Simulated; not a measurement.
**Computing U for Mn in MnAs**

Linear response gives U from how a shell's filling answers a small shift of its potential. The runs below do this for MnAs.

Main program and level: unnamed code; functionals named at each step; plane waves, collinear spin, no spin–orbit coupling.

This is a report of a sequence of runs, with most program output left out.

The database entry behind the starting cell differs from later determinations by our own check (0.1 to 0.3 % short, probably kX units), so it need not match the best structure at ambient conditions.

In doubt: warnings of the run leave room for a lower electronic state (in some of the runs), so energies may not be the lowest and differences between runs may mislead.

## (1) The structure

Symmetry: P6_3/mmc, No. 194, hexagonal system. The conventional cell has a = 3.710 Å, b = 3.710 Å, c = 5.691 Å, α = 90.00°, β = 90.00°, γ = 120.00°. Mn has 6 As at 2.57 Å and 2 Mn at 2.85 Å nearest. As has 6 Mn at 2.57 Å nearest. Farther neighbours are not listed.

As a file:

```cif
data_structure
_symmetry_space_group_name_H-M 'P6_3/mmc'
_symmetry_Int_Tables_number 194
_cell_length_a 3.7100
_cell_length_b 3.7100
_cell_length_c 5.6910
_cell_angle_alpha 90.000
_cell_angle_beta 90.000
_cell_angle_gamma 120.000
_cell_volume 67.84
loop_
_atom_site_label
_atom_site_type_symbol
_atom_site_symmetry_multiplicity
_atom_site_Wyckoff_symbol
_atom_site_fract_x
_atom_site_fract_y
_atom_site_fract_z
_atom_site_occupancy
Mn1 Mn 2 a 0.00000 0.00000 0.00000 1
As1 As 2 c 0.33333 0.66667 0.25000 1
```

## (2) The magnetic state

The response depends on the magnetic state, so a state is chosen first.

3 starts were run under PBE; the lowest per atom is taken, and its run is shown. Energies are taken at zero occupation width.

The input, input.yaml:

```yaml
crystal:
  lattice:
    - [3.71, 0.0, 0.0]
    - [-1.855, 3.212954248, 0.0]
    - [0.0, 0.0, 5.691]
  atoms:
    - { symbol: Mn, position: [0.0, 0.0, 0.0], spin: 3.5 }
    - { symbol: Mn, position: [0.0, 0.0, 0.5], spin: 3.5 }
    - { symbol: As, position: [0.333333333, 0.666666667, 0.25] }
    - { symbol: As, position: [0.666666667, 0.333333333, 0.75] }
magnetization:
  spin_polarized: true
kpoints:
  mp_grid: { grid: [12, 12, 7] }
hamiltonian:
  xc: pbe
scf:
  occupations: { method: fermi_dirac, width: 0.09 }
output:
  eigenvalues: true
```

Launch:

```
dft run input.yaml --threads 4 --pin off --max-ram 8192MiB --backend cpu --events-out ev --progress --plain --runs-dir out
```

It took 9.2 s on 4 threads of Arm Neoverse V1, shared host; peak memory 0.6 GiB; 33 s of CPU time.

```csv
start,atoms,final state,energy (meV an atom)
parallel ++,4,ferromagnetic,0.0
"compensated q=(0,1/2,0) +−+−",8,antiferromagnetic,34.3
"compensated q=(0,0,1/2) +−+−",8,antiferromagnetic,6.9
```

Spin moment in the sphere by atom:

```csv
atom,spin moment in the sphere (μB)
Mn1,3.13
Mn2,3.13
As3,-0.13
As4,-0.13
```

Spin density of the compensated q=(0,1/2,0) +−+− start:

Spin density in the bc plane at fractional x = 0.000, with atoms of Mn within 0.2 Å of it.

Ten even steps from '_' (-5.1 e/Å³) to '@' (5.2 e/Å³), each cell a mean:
```
%%**++++==========--..::============++++##
++++++==============================++++++
++++==================================++++
==========================================
++========================================
++++++================================++++
**++++++============::--============++++**
@@**++++==========--__..============++++%%
%%**++++==========--..::============++++##
++++++==============================++++++
++++==================================++++
==========================================
++======================================++
++++++================================++++
**++++++============----============++++**
@@**++++==========--__..============++++%%
```
Columns run along b (7.4 Å), rows up along c (5.7 Å). Atoms in or near the plane, at fractional coordinates: Mn at (0.00, 0.00), Mn at (0.50, 0.00), Mn at (0.00, 0.50), Mn at (0.50, 0.50).

## (3) PBE

A run without U, to see what the plain functional makes of this start.

The input, input.yaml:

```yaml
crystal:
  lattice:
    - [3.71, 0.0, 0.0]
    - [-1.855, 3.212954248, 0.0]
    - [0.0, 0.0, 5.691]
  atoms:
    - { symbol: Mn, position: [0.0, 0.0, 0.0], spin: 3.4 }
    - { symbol: Mn, position: [0.0, 0.0, 0.5], spin: 3.4 }
    - { symbol: As, position: [0.333333333, 0.666666667, 0.25] }
    - { symbol: As, position: [0.666666667, 0.333333333, 0.75] }
magnetization:
  spin_polarized: true
kpoints:
  mp_grid: { grid: [13, 13, 7] }
hamiltonian:
  xc: pbe
scf:
  occupations: { method: fermi_dirac, width: 0.1 }
output:
  eigenvalues: true
```

Run time: 9.6 s. Hardware: 4 threads; peak memory 0.62 GiB; 36 s of CPU time.

Read from the output:

```yaml
magnetization: 6.221 μB
final_state: ferromagnetic
largest_moment: 3.13 μB
```

## (4) Another input

The input is changed on purpose, to see how the run answers a poor choice.

Changes to input.yaml since step 3:

```diff
@@ -16,4 +16,6 @@
   xc: pbe
+  hubbard: { sites: [{ species: As, l: f, u_eff: 4.0 }] }
 scf:
   occupations: { method: fermi_dirac, width: 0.1 }
+  max_iter: 50
 output:
```

It took 0.1 s on 4 threads; peak memory 0.084 GiB.

The input was rejected at the start.

The program's message: “Error: inconsistent input (hamiltonian.hubbard.sites[].l, hamiltonian.hubbard.sites[].shell): the file of As doesn't list 4f, and it can't be added: PBE doesn't bind the shell 4f of the free atom, who …”

The change that led to it: hamiltonian.hubbard.

## (5) PBE, one cell

The cheapest recipe shifts the site in the one cell.

input.yaml, the sections that differ from step 4:

```yaml
kpoints:
  mp_grid: { grid: [9, 9, 5] }
hamiltonian:
  xc: pbe
  hubbard:
    sites: [{ species: Mn, l: d, u_eff: linear-response }]
    projectors: ortho-atomic
scf:
  occupations: { method: fermi_dirac, width: 0.1 }
# crystal, magnetization, output: as in step 4
```

Run time: 16 s. Hardware: 4 threads; peak memory 0.63 GiB; 59 s of CPU time.

Site by site:

```csv
site,electrons,χ₀ (1/eV),χ (1/eV),U (eV)
Mn1 and 1 alike,5.787,-0.7464,-0.2014,3.48
```

For Mn1 the on-site elements alone give 1/χ₀ − 1/χ = 3.63 eV, the inverses of the full matrices 3.33 eV, and the program reports 3.48 eV, after an interpolation towards a dense mesh that it makes on unshifted meshes and on single cells of several shells. The state, moments and gap printed next belong to the closing SCF at this U.

Numbers from this step:

| Item | Value |
| --- | --- |
| magnetization | 7.916 μB |
| final state | ferromagnetic |
| largest moment | 3.983 μB |

U on Mn is 3.48 eV. All images of the site are shifted together here, so the value is not converged.

## (6) PBE, q-mesh 2×2×1

A mesh of wavevectors stands for a supercell in which the shifted site is farther from its images.

Changes to input.yaml since step 5:

```diff
@@ -13,3 +13,3 @@
 kpoints:
-  mp_grid: { grid: [9, 9, 5] }
+  mp_grid: { grid: [10, 10, 5] }
 hamiltonian:
@@ -19,2 +19,3 @@
     projectors: ortho-atomic
+    lr: { qmesh: [2, 2, 1] }
 scf:
```

Run time: 88 s. Hardware: 4 threads; peak memory 1.4 GiB.

Bare and screened response, and U:

```csv
site,electrons,χ₀ (1/eV),χ (1/eV),U (eV)
Mn1 and 1 alike,5.787,-0.9645,-0.1980,4.00
```

For Mn1 the on-site elements alone give 1/χ₀ − 1/χ = 4.01 eV, the inverses of the full matrices 3.95 eV, and the program reports 4.00 eV, after an interpolation towards a dense mesh that it makes on unshifted meshes and on single cells of several shells. The state, moments and gap printed next belong to the closing SCF at this U.

Read from the output:

```yaml
magnetization: 7.998 μB
final_state: ferromagnetic
largest_moment: 4.039 μB
```

U on Mn is 4.00 eV here against 3.48 eV (+15 %) in the run that differs in the way the response is sampled and in its k-mesh (PBE, one cell), at 5.8 times its CPU time.

## (7) PBE, shifted q-mesh 2×2×1

A mesh of wavevectors stands for a supercell in which the shifted site is farther from its images; shifted off q = 0, it leaves out the wavevector at which all images move together.

Changes to input.yaml since step 6:

```diff
@@ -13,3 +13,3 @@
 kpoints:
-  mp_grid: { grid: [10, 10, 5] }
+  mp_grid: { grid: [12, 12, 6] }
 hamiltonian:
@@ -19,3 +19,3 @@
     projectors: ortho-atomic
-    lr: { qmesh: [2, 2, 1] }
+    lr: { qmesh: [2, 2, 1], qmesh_shift: [0.5, 0.5, 0.5] }
 scf:
```

Run time: 5.8 min. Hardware: 4 threads; peak memory 3.7 GiB; 23 min of CPU time.

Bare and screened response, and U:

```csv
site,electrons,χ₀ (1/eV),χ (1/eV),U (eV)
Mn1 and 1 alike,5.783,-1.005,-0.1922,4.21
```

For Mn1 the on-site elements alone give 1/χ₀ − 1/χ = 4.21 eV, the inverses of the full matrices 4.21 eV, and the program reports 4.21 eV. The state, moments and gap printed next belong to the closing SCF at this U.

Numbers from this step:

```yaml
magnetization: 8.014 μB
final_state: ferromagnetic
largest_moment: 4.055 μB
```

U on Mn is 4.21 eV here against 4.00 eV (+5 %) in the run that differs in the way the response is sampled and in its k-mesh (PBE, q-mesh 2×2×1), at 3.9 times its CPU time. Only one of the two values carries the program's interpolation, which is part of the difference.

## (8) PBE, one cell, self-consistent

The one-shot value comes from a state without U, which may be far from the corrected one. Cycling feeds each U back until it stands.

input.yaml, the sections that differ from step 7:

```yaml
kpoints:
  mp_grid: { grid: [9, 9, 5] }
hamiltonian:
  xc: pbe
  hubbard:
    sites: [{ species: Mn, l: d, u_eff: self-consistent }]
    projectors: ortho-atomic
    lr: { max_cycles: 12 }
# crystal, magnetization, scf, output: as in step 7
```

It took 69 s on 4 threads; peak memory 0.61 GiB; 4.4 min of CPU time.

U by cycle:

```csv
cycle,U put in (eV),largest change (eV)
1,0,3.5
2,3.49,0.42
3,3.90,0.12
4,4.02,0.033
5,4.05,0.0088
```

Site by site:

```csv
site,electrons,χ₀ (1/eV),χ (1/eV),U (eV)
Mn1 and 1 alike,5.476,-0.2311,-0.1188,4.06
```

For Mn1 the on-site elements alone give 1/χ₀ − 1/χ = 4.09 eV, the inverses of the full matrices 4.03 eV, and the program reports 4.06 eV, after an interpolation towards a dense mesh that it makes on unshifted meshes and on single cells of several shells. The state, moments and gap printed next belong to the closing SCF at this U.

Read from the output:

```
magnetization  : 7.999 μB
final state    : ferromagnetic
largest moment : 4.044 μB
```

U on Mn is 4.06 eV here against 3.48 eV (+17 %) in the run that differs in self-consistency alone (PBE, one cell), at 4.4 times its CPU time. Both come from one cell, whose images are shifted too.

## (9) PBE, q-mesh 2×2×1, atomic projectors

The orbitals on which electrons are counted define U, so another set of projectors gives another number.

input.yaml, the sections that differ from step 8:

```yaml
kpoints:
  mp_grid: { grid: [10, 10, 5] }
hamiltonian:
  xc: pbe
  hubbard:
    sites: [{ species: Mn, l: d, u_eff: linear-response }]
    projectors: atomic
    lr: { qmesh: [2, 2, 1] }
# crystal, magnetization, scf, output: as in step 8
```

The job ended after 84 s (4 threads; peak memory 1.4 GiB; 5.5 min of CPU time).

Bare and screened response, and U:

```csv
site,electrons,χ₀ (1/eV),χ (1/eV),U (eV)
Mn1 and 1 alike,6.196,-0.9443,-0.2448,3.01
```

For Mn1 the on-site elements alone give 1/χ₀ − 1/χ = 3.03 eV, the inverses of the full matrices 2.97 eV, and the program reports 3.01 eV, after an interpolation towards a dense mesh that it makes on unshifted meshes and on single cells of several shells. The state, moments and gap printed next belong to the closing SCF at this U.

Numbers from this step:

```yaml
magnetization: 7.691 μB
final_state: ferromagnetic
largest_moment: 3.844 μB
```

U on Mn is 3.01 eV here against 4.00 eV (-25 %) in the run that differs in the projectors alone (PBE, q-mesh 2×2×1), at 0.96 times its CPU time.

## (10) PBE, q-mesh 2×2×1, Methfessel–Paxton occupations

A mesh of wavevectors stands for a supercell in which the shifted site is farther from its images. Changed on purpose: Methfessel–Paxton occupations.

Changes to input.yaml since step 9:

```diff
@@ -18,6 +18,6 @@
     sites: [{ species: Mn, l: d, u_eff: linear-response }]
-    projectors: atomic
+    projectors: ortho-atomic
     lr: { qmesh: [2, 2, 1] }
 scf:
-  occupations: { method: fermi_dirac, width: 0.1 }
+  occupations: { method: methfessel_paxton, width: 0.1 }
 output:
```

The job ended after 79 s (4 threads; peak memory 1.4 GiB; 5.1 min of CPU time).

Site by site:

```csv
site,electrons,χ₀ (1/eV),χ (1/eV),U (eV)
Mn1 and 1 alike,5.790,-0.9621,-0.2036,3.87
```

For Mn1 the on-site elements alone give 1/χ₀ − 1/χ = 3.87 eV, the inverses of the full matrices 3.83 eV, and the program reports 3.87 eV, after an interpolation towards a dense mesh that it makes on unshifted meshes and on single cells of several shells. The state, moments and gap printed next belong to the closing SCF at this U.

Read from the output:

| Item | Value |
| --- | --- |
| magnetization | 7.998 μB |
| final state | ferromagnetic |
| largest moment | 4.03 μB |

U on Mn is 3.87 eV here against 4.00 eV (-3 %) in the run that differs in the settings alone (PBE, q-mesh 2×2×1), at 0.90 times its CPU time.

## (11) PBE, q-mesh 3×3×2

input.yaml, the sections that differ from step 10:

```yaml
kpoints:
  mp_grid: { grid: [9, 9, 6] }
hamiltonian:
  xc: pbe
  hubbard:
    sites: [{ species: Mn, l: d, u_eff: linear-response }]
    projectors: ortho-atomic
    lr: { qmesh: [3, 3, 2] }
scf:
  occupations: { method: fermi_dirac, width: 0.1 }
# crystal, magnetization, output: as in step 10
```

It took 5.4 min on 4 threads; peak memory 2.3 GiB.

The response of each shell:

```csv
site,electrons,χ₀ (1/eV),χ (1/eV),U (eV)
Mn1 and 1 alike,5.781,-0.9938,-0.1940,4.16
```

For Mn1 the on-site elements alone give 1/χ₀ − 1/χ = 4.15 eV, the inverses of the full matrices 4.14 eV, and the program reports 4.16 eV, after an interpolation towards a dense mesh that it makes on unshifted meshes and on single cells of several shells. The state, moments and gap printed next belong to the closing SCF at this U.

Numbers from this step:

```yaml
magnetization: 8.02 μB
final_state: ferromagnetic
largest_moment: 4.054 μB
```

U on Mn is 4.16 eV here against 4.21 eV (-1 %) in the run that differs in the way the response is sampled and in its k-mesh (PBE, shifted q-mesh 2×2×1), at 0.94 times its CPU time. Only one of the two values carries the program's interpolation, which is part of the difference.

## (12) PBE, supercell ×2

An explicit supercell repeats the cell in place of a mesh of wavevectors.

Changes to input.yaml since step 11:

```diff
@@ -13,3 +13,3 @@
 kpoints:
-  mp_grid: { grid: [9, 9, 6] }
+  mp_grid: { grid: [10, 10, 6] }
 hamiltonian:
@@ -19,3 +19,3 @@
     projectors: ortho-atomic
-    lr: { qmesh: [3, 3, 2] }
+    lr_supercell: 2
 scf:
```

Elapsed: 13 min, on 4 threads; peak memory 6.9 GiB; 50 min of CPU time.

The result:

```csv
site,electrons,U (eV)
Mn1 and 1 alike,5.782,4.12
```

Read from the output:

- magnetization: 8.013 μB
- final state: ferromagnetic
- largest moment: 4.048 μB

U on Mn is 4.12 eV here against 4.16 eV (-1.0 %) in the run that differs in the way the response is sampled and in its k-mesh (PBE, q-mesh 3×3×2), at 2.4 times its CPU time.

## (13) PBE, q-mesh 2×2×1, self-consistent

input.yaml, the sections that differ from step 12:

```yaml
kpoints:
  mp_grid: { grid: [10, 10, 5] }
hamiltonian:
  xc: pbe
  hubbard:
    sites: [{ species: Mn, l: d, u_eff: self-consistent }]
    projectors: ortho-atomic
    lr: { qmesh: [2, 2, 1], max_cycles: 10 }
# crystal, magnetization, scf, output: as in step 12
```

The job ended after 5.1 min (4 threads; peak memory 1.5 GiB; 20 min of CPU time).

U by cycle:

```csv
cycle,U put in (eV),largest change (eV)
1,0,4.0
2,4.00,0.41
3,4.41,0.024
4,4.43,5.1e-4
```

The response of each shell:

```csv
site,electrons,χ₀ (1/eV),χ (1/eV),U (eV)
Mn1 and 1 alike,5.459,-0.2304,-0.1139,4.43
```

For Mn1 the on-site elements alone give 1/χ₀ − 1/χ = 4.44 eV, the inverses of the full matrices 4.42 eV, and the program reports 4.43 eV, after an interpolation towards a dense mesh that it makes on unshifted meshes and on single cells of several shells. The state, moments and gap printed next belong to the closing SCF at this U.

Read from the output:

```yaml
magnetization: 8.027 μB
final_state: ferromagnetic
largest_moment: 4.075 μB
```

U on Mn is 4.43 eV here against 4.00 eV (+11 %) in the run that differs in self-consistency alone (PBE, q-mesh 2×2×1), at 3.5 times its CPU time.

## (14) Side by side

```csv
run,k-mesh,state of the response,U(Mn) (eV),largest moment at that U (μB),CPU time
PBE,13×13×7,-,0,3.13,36 s
"PBE, one cell",9×9×5,chosen order,3.48,3.98,59 s
"PBE, q-mesh 2×2×1",10×10×5,chosen order,4.00,4.04,5.7 min
"PBE, shifted q-mesh 2×2×1",12×12×6,chosen order,4.21,4.05,23 min
"PBE, one cell, self-consistent",9×9×5,chosen order,4.06,4.04,4.4 min
"PBE, q-mesh 2×2×1, atomic projectors",10×10×5,chosen order,3.01,3.84,5.5 min
"PBE, q-mesh 2×2×1, Methfessel–Paxton occupations",10×10×5,chosen order,3.87,4.03,5.1 min
"PBE, q-mesh 3×3×2",9×9×6,chosen order,4.16,4.05,21 min
"PBE, supercell ×2",10×10×6,chosen order,4.12,4.05,50 min
"PBE, q-mesh 2×2×1, self-consistent",10×10×5,chosen order,4.43,4.08,20 min
```

## (15) Results

| Property | Result |
| --- | --- |
| U(Mn), one-shot value on the finest mesh | 4.16 eV |
| U(Mn), self-consistent (q-mesh 2×2×1) | 4.43 eV |
| range of U(Mn) over these recipes | 3.01 to 4.43 eV |

**Reading.** Linear response puts U for Mn in MnAs at 4.2 eV (PBE, q-mesh 3×3×2), and the recipes tried spread from 3.0 to 4.4 eV. The cheapest one-shot value (PBE, one cell) is 3.48 eV and that on the finest mesh (PBE, q-mesh 3×3×2) 4.16 eV, -16 % apart, at 22 times the CPU time. Iterating U to self-consistency took 4 cycles and ends at 4.43 eV, against 4.00 eV in one shot on the same sampling. The magnetic states on which the responses were measured: chosen order; 3 starts finished among the 3 run to choose the order.

[Logs and program files are shortened in this print: banners, set-up blocks, solver, clock and traceback lines can be left out without a mark of their own.]

[Logs are printed without paths, hosts, clocks, repeated set-up lines and the standing remarks that a program may print on its own settings, such as how far it seeks lower states.]

[Hosts, paths, dates, database ids (printed as entryN), source tags and the programs' standing remarks are cut or masked in the printed files.]

[Where a cell is said to come from a database of computed structures, the database is the Materials Project.]
